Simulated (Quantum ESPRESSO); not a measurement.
## Energy-loss spectra of MgS (Niningerite) at finite momentum

What would EELS show for MgS (Niningerite) at finite q?

Calculated with Quantum ESPRESSO 7.5; DFT, PBE, plane waves with norm-conserving potentials (PseudoDojo), scalar-relativistic, Liouville-Lanczos linear response at finite momentum transfer.

### Step 1. Starting point

Symmetry: Fm-3m, No. 225, cubic system. The conventional cell has a = 5.203 Å, b = 5.203 Å, c = 5.203 Å, α = 90.00°, β = 90.00°, γ = 90.00°. S has 6 Mg at 2.60 Å nearest. Nearest to Mg lie 6 S at 2.60 Å. Farther neighbours and most contacts between anions are not listed.

### Step 2. Ground state

First the ground state: is it a metal or has it a gap?

This step: DFT, PBE, plane waves with norm-conserving potentials (PseudoDojo), scalar-relativistic, ground state (Quantum ESPRESSO 7.5).

Contents of scf.in:

```
&control
  calculation = 'scf'
  prefix = 'x'
  outdir = './tmp'
  pseudo_dir = './'
  verbosity = 'high'
/
&system
  ibrav = 0
  nat = 2
  ntyp = 2
  ecutwfc = 90
  occupations = 'smearing'
  smearing = 'fd'
  degauss = 0.003675
  nbnd = 12
/
&electrons
  conv_thr = 1e-09
  electron_maxstep = 100
/
ATOMIC_SPECIES
  S 1.0 S.upf
  Mg 1.0 Mg.upf
CELL_PARAMETERS angstrom
  0.000000000000 2.601650000000 2.601650000000
  2.601650000000 0.000000000000 2.601650000000
  2.601650000000 2.601650000000 0.000000000000
ATOMIC_POSITIONS crystal
  S 0.500000000000 0.500000000000 0.500000000000
  Mg 0.000000000000 0.000000000000 0.000000000000
K_POINTS automatic
  7 7 7 0 0 0
```

Launch:

```
> mpirun -n 4 pw.x -nk 4 -in scf.in
```

Output:

```text
for quantum simulation of materials; please cite

     using ibrav=0 with symmetry is DISCOURAGED, use correct ibrav instead

     G-vector sticks info
     --------------------
     sticks:   dense  smooth     PW     G-vecs:    dense   smooth      PW
     Sum        1189    1189    349                27317    27317    4285

     Using Slab Decomposition

     bravais-lattice index     =            0
     lattice parameter (alat)  =       6.9528  a.u.
[...]
hartree contribution      =      44.42279881 Ry
     xc contribution           =     -22.34869147 Ry
     ewald contribution        =     -76.71347653 Ry

     convergence has been achieved in   7 iterations

     XML data file, charge density, pseudopotentials, collected wavefunctions

                                        0.00s GPU  (     164 calls)

=------------------------------------------------------------------------------=
   JOB DONE.
=------------------------------------------------------------------------------=
[key lines of the parts left out:]
!    total energy              =    -141.07685434 Ry
the Fermi energy is     7.8926 ev
```

Elapsed: 3.5 s, on 4 MPI ranks of Arm Neoverse V2, shared host; peak memory 0.07 GiB.

Read-outs, printed or worked out from the files:

| Property | Result |
| --- | --- |
| total energy | -141.1 Ry |
| gap on the k-mesh | 2.998 eV |
| direct gap on the mesh | 3.712 eV |

There is a gap, 3.00 eV on this mesh (points off the mesh can give less).

### Step 3. Ground state with the final occupations

The ground state once more, with the occupations that the first run showed to fit.

Edit scf.in of step 2 so:

```diff
@@ -12,6 +12,3 @@
   ecutwfc = 90
-  occupations = 'smearing'
-  smearing = 'fd'
-  degauss = 0.003675
-  nbnd = 12
+  occupations = 'fixed'
 /
```

Launch:

```
> mpirun -n 4 pw.x -nk 4 -in scf.in
```

Output:

```text
[banner, memory and clock lines left out]

     using ibrav=0 with symmetry is DISCOURAGED, use correct ibrav instead

     G-vector sticks info

     bravais-lattice index     =            0
     lattice parameter (alat)  =       6.9528  a.u.
     unit-cell volume          =     237.6694 (a.u.)^3
     number of atoms/cell      =            2
     number of atomic types    =            2
     number of electrons       =        16.00
     number of Kohn-Sham states=            8
[...]
!    total energy              =    -141.07685434 Ry
     estimated scf accuracy    <          2.6E-11 Ry

     The total energy is the sum of the following terms:
     one-electron contribution =     -86.43749917 Ry
     hartree contribution      =      44.42282765 Ry
     xc contribution           =     -22.34870631 Ry
     ewald contribution        =     -76.71347653 Ry

     convergence has been achieved in  10 iterations

     XML data file, charge density, pseudopotentials, collected wavefunctions

                                        0.00s GPU  (     185 calls)
```

Run time: 3.4 s. Hardware: 4 MPI ranks; peak memory 0.07 GiB; 13 s of CPU time.

### Step 4. Loss function, TDDFT

The inverse dielectric function at finite momentum is what electrons and inelastic X-rays measure.

This step: DFT, PBE, plane waves with norm-conserving potentials (PseudoDojo), scalar-relativistic, Liouville-Lanczos linear response at finite momentum transfer (Quantum ESPRESSO 7.5).

Contents of eels.in:

```
&lr_input
  prefix = 'x'
  outdir = './tmp'
  restart = .false.
/
&lr_control
  calculator = 'lanczos'
  itermax = 300
  q1 = 0.17567
  q2 = 0.0
  q3 = 0.0
  approximation = 'TDDFT'
  pseudo_hermitian = .true.
/
```

Contents of spectrum.in:

```
&lr_input
  prefix = 'x'
  outdir = './tmp'
  eels = .true.
  itermax0 = 300
  itermax = 20000
  extrapolation = 'osc'
  epsil = 0.02205
  units = 1
  start = 0.0
  end = 40
  increment = 0.08
/
```

Launch:

```
> mpirun -n 4 turbo_eels.x -nk 4 -in eels.in
> turbo_spectrum.x -in spectrum.in
```

Output:

```text
[banner, memory and clock lines left out]

     IMPORTANT: XC functional enforced from input :
     Exchange-correlation= PBE
                           (   1   4   3   4   0   0   0)
     Any further DFT definition will be discarded

     G-vector sticks info

     I. Timrov, N. Vast, R. Gebauer, and S. Baroni,
     Electron energy loss and inelastic x-ray scattering cross sections
     from time-dependent density-functional perturbation theory
     Phys. Rev. B 88, 064301 (2013); ibid. 91, 139901 (2015).

     I. Timrov, N. Vast, R. Gebauer, and S. Baroni,
     to time-dependent density-functional perturbation theory
     Comp. Phys. Commun. 196, 460 (2015).

     O. Motornyi, N. Vast, I. Timrov, O. Baseggio, S. Baroni, and A. Dal Corso
     Electron energy loss spectroscopy of bulk gold with ultrasoft
     pseudopotentials and the Liouville-Lanczos method
     Phys. Rev. B  102, 035156 (2020).

     Using the TDDFT approximation

     Transferred momentum: q = (   0.17567   0.00000   0.00000  ) in units 2*pi/a

     G-vector sticks info

     bravais-lattice index     =            0
     lattice parameter (alat)  =       6.9528  a.u.
     unit-cell volume          =     237.6694 (a.u.)^3
     number of atoms/cell      =            2
     number of atomic types    =            2
     number of electrons       =        16.00
     number of Kohn-Sham states=            8
     kinetic-energy cutoff     =      90.0000  Ry
     charge density cutoff     =     360.0000  Ry
     Exchange-correlation= PBE
                           (   1   4   3   4   0   0   0)

     celldm(1)=   6.952848  celldm(2)=   0.000000  celldm(3)=   0.000000
     celldm(4)=   0.000000  celldm(5)=   0.000000  celldm(6)=   0.000000

     crystal axes: (cart. coord. in units of alat)
               a(1) = (   0.000000   0.707107   0.707107 )
               a(2) = (   0.707107   0.000000   0.707107 )
               a(3) = (   0.707107   0.707107   0.000000 )

     reciprocal axes: (cart. coord. in units 2 pi/alat)
               b(1) = ( -0.707107  0.707107  0.707107 )
               b(2) = (  0.707107 -0.707107  0.707107 )
               b(3) = (  0.707107  0.707107 -0.707107 )

     ./S.upf
     Pseudo is Norm-conserving + core correction, Zval =  6.0
     Generated using ONCVPSP code by D. R. Hamann
     Using radial grid of 1146 points,  6 beta functions with:
                l(1) =   0
                l(2) =   0
                l(3) =   1
                l(4) =   1
                l(5) =   2
                l(6) =   2

     ./Mg.upf
     Pseudo is Norm-conserving, Zval = 10.0
     Generated using ONCVPSP code by D. R. Hamann
     Using radial grid of 1510 points,  4 beta functions with:
                l(1) =   0
                l(2) =   0
                l(3) =   1
                l(4) =   1

     atomic species   valence    mass     pseudopotential
     S                 6.00     1.00000     S ( 1.00)
     Mg               10.00     1.00000     Mg( 1.00)

     48 Sym. Ops., with inversion, found

   Cartesian axes

     site n.     atom                  positions (alat units)
         1        S      tau(   1) = (   0.7071068   0.7071068   0.7071068  )
         2        Mg     tau(   2) = (   0.0000000   0.0000000   0.0000000  )

     number of k points=   140

     Number of k-points >= 100: set verbosity='high' to print them.

     Dense  grid:    27317 G-vectors     FFT dimensions: (  45,  45,  45)

     The potential is recalculated from file :

     Starting wfcs are    9 atomic wfcs

     Band Structure Calculation
     Davidson diagonalization with overlap

     ethr =  1.00E-11,  avg # of iterations = 11.9

     End of band structure calculation

     Number of k-points >= 100: set verbosity='high' to print the bands.

     highest occupied level (ev):     6.3664

     XML data file, pseudopotentials, collected wavefunctions

     bravais-lattice index     =            0
     lattice parameter (a_0)   =       6.9528  a.u.
     unit-cell volume          =     237.6694 (a.u.)^3
     number of atoms/cell      =            2
     number of atomic types    =            2
     kinetic-energy cut-off    =      90.0000  Ry
     charge density cut-off    =     360.0000  Ry
     Exchange-correlation= PBE
                           (   1   4   3   4   0   0   0)

     celldm(1)=    6.95285  celldm(2)=    0.00000  celldm(3)=    0.00000
     celldm(4)=    0.00000  celldm(5)=    0.00000  celldm(6)=    0.00000

     crystal axes: (cart. coord. in units of a_0)
               a(1) = (  0.0000  0.7071  0.7071 )
               a(2) = (  0.7071  0.0000  0.7071 )
               a(3) = (  0.7071  0.7071  0.0000 )

     reciprocal axes: (cart. coord. in units 2 pi/a_0)
               b(1) = ( -0.7071  0.7071  0.7071 )
               b(2) = (  0.7071 -0.7071  0.7071 )
               b(3) = (  0.7071  0.7071 -0.7071 )

     Atoms inside the unit cell:

   Cartesian axes

     site n.  atom      mass           positions (a_0 units)
        1     S       1.0000   tau( 1) = (    0.70711    0.70711    0.70711  )
        2     Mg      1.0000   tau( 2) = (    0.00000    0.00000    0.00000  )

      8 Sym.Ops. (no q -> -q+G )

                                    s                        frac. trans.

      isym =  1     identity

 cryst.   s( 1) = (     1          0          0      )
                  (     0          1          0      )
                  (     0          0          1      )

 cart.    s( 1) = (  1.0000000 -0.0000000  0.0000000 )
                  ( -0.0000000  1.0000000  0.0000000 )
                  ( -0.0000000  0.0000000  1.0000000 )

 cryst.   s( 2) = (    -1          0          0      )
                  (    -1          0          1      )
                  (    -1          1          0      )

 cart.    s( 2) = (  1.0000000  0.0000000 -0.0000000 )
                  ( -0.0000000 -1.0000000 -0.0000000 )
                  ( -0.0000000 -0.0000000 -1.0000000 )

 cryst.   s( 3) = (     0         -1          1      )
                  (     0          0          1      )
                  (    -1          0          1      )

 cart.    s( 3) = (  1.0000000 -0.0000000 -0.0000000 )
                  ( -0.0000000 -0.0000000  1.0000000 )
                  ( -0.0000000 -1.0000000  0.0000000 )

 cryst.   s( 4) = (     0          1         -1      )
                  (    -1          1          0      )
                  (     0          1          0      )

 cart.    s( 4) = (  1.0000000  0.0000000  0.0000000 )
                  ( -0.0000000  0.0000000 -1.0000000 )
                  ( -0.0000000  1.0000000 -0.0000000 )

 cryst.   s( 5) = (     0         -1          1      )
[...]
cart.    s( 5) = (  1.0000000 -0.0000000 -0.0000000 )
[...]
cryst.   s( 6) = (     0          1         -1      )
[...]
cart.    s( 6) = (  1.0000000  0.0000000  0.0000000 )
[...]
cryst.   s( 7) = (    -1          0          0      )
                  (    -1          1          0      )
                  (    -1          0          1      )

 cart.    s( 7) = (  1.0000000 -0.0000000  0.0000000 )
                  ( -0.0000000 -0.0000000 -1.0000000 )
                  ( -0.0000000 -1.0000000 -0.0000000 )

 cryst.   s( 8) = (     1          0          0      )
                  (     0          0          1      )
                  (     0          1          0      )

 cart.    s( 8) = (  1.0000000  0.0000000 -0.0000000 )
                  ( -0.0000000  0.0000000  1.0000000 )
                  ( -0.0000000  1.0000000  0.0000000 )

     G cutoff =  440.8270  (  27317 G-vectors)     FFT grid: ( 45, 45, 45)
     number of k points=   140
                       cart. coord. in units 2pi/a_0
        k(    1) = (   0.0000000   0.0000000   0.0000000), wk =   0.0058309
        k(    2) = (   0.1756700   0.0000000   0.0000000), wk =   0.0000000
        k(    3) = (   0.1010153   0.1010153  -0.1010153), wk =   0.0233236
        k(    4) = (   0.2766853   0.1010153  -0.1010153), wk =   0.0000000
        k(    5) = (   0.2020305   0.2020305  -0.2020305), wk =   0.0233236
        k(    6) = (   0.3777005   0.2020305  -0.2020305), wk =   0.0000000
        k(    7) = (   0.3030458   0.3030458  -0.3030458), wk =   0.0233236
        k(    8) = (   0.4787158   0.3030458  -0.3030458), wk =   0.0000000
        k(    9) = (   0.2020305  -0.0000000   0.0000000), wk =   0.0058309
        k(   10) = (   0.3777005  -0.0000000   0.0000000), wk =   0.0000000
        k(   11) = (   0.3030458   0.1010153  -0.1010153), wk =   0.0233236
        k(   12) = (   0.4787158   0.1010153  -0.1010153), wk =   0.0000000
        k(   13) = (   0.4040610   0.2020305  -0.2020305), wk =   0.0233236
        k(   14) = (   0.5797310   0.2020305  -0.2020305), wk =   0.0000000
        k(   15) = (  -0.2020305  -0.4040610   0.4040610), wk =   0.0233236
        k(   16) = (  -0.0263605  -0.4040610   0.4040610), wk =   0.0000000
[...]
k(  133) = (   0.6060915   0.4040610   0.0000000), wk =   0.0233236
        k(  134) = (   0.7817615   0.4040610   0.0000000), wk =   0.0000000
        k(  135) = (  -0.6060915   0.4040610   0.0000000), wk =   0.0233236
        k(  136) = (  -0.4304215   0.4040610   0.0000000), wk =   0.0000000
        k(  137) = (  -0.4040610   0.6060915  -0.0000000), wk =   0.0233236
        k(  138) = (  -0.2283910   0.6060915  -0.0000000), wk =   0.0000000
        k(  139) = (   0.4040610   0.6060915   0.0000000), wk =   0.0233236
        k(  140) = (   0.5797310   0.6060915   0.0000000), wk =   0.0000000

     ./S.upf
     Pseudo is Norm-conserving + core correction, Zval =  6.0
     Generated using ONCVPSP code by D. R. Hamann
     Using radial grid of 1146 points,  6 beta functions with:
                l(1) =   0
                l(2) =   0
                l(3) =   1
                l(4) =   1
                l(5) =   2
                l(6) =   2

     ./Mg.upf
     Pseudo is Norm-conserving, Zval = 10.0
     Generated using ONCVPSP code by D. R. Hamann
     Using radial grid of 1510 points,  4 beta functions with:
                l(1) =   0
                l(2) =   0
                l(3) =   1
                l(4) =   1

     LANCZOS LINEAR-RESPONSE SPECTRUM CALCULATION

     Using the pseudo-Hermitian Lanczos algorithm

     Number of Lanczos iterations =    300

     Lanczos iteration:      1
     alpha(00000001)=  0.000000
     beta (00000001)=  0.474229
     gamma(00000001)=  0.474229
     z1=       1  0.000000000000000E+00  0.000000000000000E+00

     Lanczos iteration:      2
     alpha(00000002)=  0.000000
     beta (00000002)= 14.048468
     gamma(00000002)= 14.048468
     z1=       1  0.337566008163150E-01 -0.115565354520066E-17

     Lanczos iteration:      3
     alpha(00000003)=  0.000000
     beta (00000003)= 27.925458
     gamma(00000003)= 27.925458
     z1=       1  0.000000000000000E+00  0.000000000000000E+00

     Lanczos iteration:      4
     alpha(00000004)=  0.000000
     beta (00000004)= 31.252909
     gamma(00000004)= 31.252909
     z1=       1 -0.301625849073182E-01  0.219597175976989E-14

     Lanczos iteration:      5
     alpha(00000005)=  0.000000
     beta (00000005)= 41.259585
     gamma(00000005)= 41.259585
     z1=       1  0.000000000000000E+00  0.000000000000000E+00

     Lanczos iteration:      6
     alpha(00000006)=  0.000000
     beta (00000006)= 50.233963
     gamma(00000006)= 50.233963
     z1=       1  0.247739910519283E-01 -0.294061217331485E-14

     Lanczos iteration:      7
     alpha(00000007)=  0.000000
     beta (00000007)= 53.208014
     gamma(00000007)= 53.208014
     z1=       1  0.000000000000000E+00  0.000000000000000E+00

     Lanczos iteration:      8
     alpha(00000008)=  0.000000
     beta (00000008)= 45.136222
     gamma(00000008)= 45.136222
     z1=       1 -0.292043683861541E-01  0.463388078931428E-14

     Lanczos iteration:      9
     alpha(00000009)=  0.000000
     beta (00000009)= 42.960784
     gamma(00000009)= 42.960784
     z1=       1  0.000000000000000E+00  0.000000000000000E+00

     Lanczos iteration:     10
     alpha(00000010)=  0.000000
     beta (00000010)= 43.683002
     gamma(00000010)= 43.683002
     z1=       1  0.287215277457818E-01 -0.574745895665471E-14

[... 280 further cycles ...]
     Lanczos iteration:    291
     alpha(00000291)=  0.000000
     beta (00000291)= 46.910707
     gamma(00000291)= 46.910707
     z1=       1  0.000000000000000E+00  0.000000000000000E+00

     Lanczos iteration:    292
     alpha(00000292)=  0.000000
     beta (00000292)= 47.690037
     gamma(00000292)= 47.690037
     z1=       1 -0.439412616703343E-02  0.417900060771748E-13

     Lanczos iteration:    293
     alpha(00000293)=  0.000000
     beta (00000293)= 46.971192
     gamma(00000293)= 46.971192
     z1=       1  0.000000000000000E+00  0.000000000000000E+00

     Lanczos iteration:    294
     alpha(00000294)=  0.000000
     beta (00000294)= 47.769875
     gamma(00000294)= 47.769875
     z1=       1  0.432065910553252E-02 -0.436589831282877E-13

     Lanczos iteration:    295
     alpha(00000295)=  0.000000
     beta (00000295)= 46.924703
     gamma(00000295)= 46.924703
     z1=       1  0.000000000000000E+00  0.000000000000000E+00

     Lanczos iteration:    296
     alpha(00000296)=  0.000000
     beta (00000296)= 47.818375
     gamma(00000296)= 47.818375
     z1=       1 -0.423991082384666E-02  0.453850223492776E-13

     Lanczos iteration:    297
     alpha(00000297)=  0.000000
     beta (00000297)= 47.293405
     gamma(00000297)= 47.293405
     z1=       1  0.000000000000000E+00  0.000000000000000E+00

     Lanczos iteration:    298
     alpha(00000298)=  0.000000
     beta (00000298)= 47.799187
     gamma(00000298)= 47.799187
     z1=       1  0.419504673568507E-02 -0.474063499235435E-13

     Lanczos iteration:    299
     alpha(00000299)=  0.000000
     beta (00000299)= 46.956179
     gamma(00000299)= 46.956179
     z1=       1  0.000000000000000E+00  0.000000000000000E+00

     Lanczos iteration:    300
     alpha(00000300)=  0.000000
     beta (00000300)= 47.832155
     gamma(00000300)= 47.832155
     z1=       1 -0.411822053974860E-02  0.490153807944242E-13
     End of Lanczos iterations

     Finished linear response calculation...

                                        0.00s GPU  (     150 calls)
                                        0.00s GPU  (    2700 calls)

     US routines

     EELS routines
                                        0.00s GPU  (     150 calls)
```

Elapsed: 2.3 min, on 4 MPI ranks; peak memory 0.16 GiB.

Numbers from this step:

- f-sum rule violated by: 59.28 %
- centre of weight of the strongest loss peak in the window: 18.25 eV

(Continued in part 2 of 2.)

[Machine, clock, banner and «Message from routine» lines are left out of the logs.]

[Logs are printed without paths, hosts, clocks, repeated set-up lines and the standing remarks that a program may print on its own settings, such as how far it seeks lower states.]

[Hosts, paths, dates, database ids (printed as entryN), source tags and the programs' standing remarks are cut or masked in the printed files.]
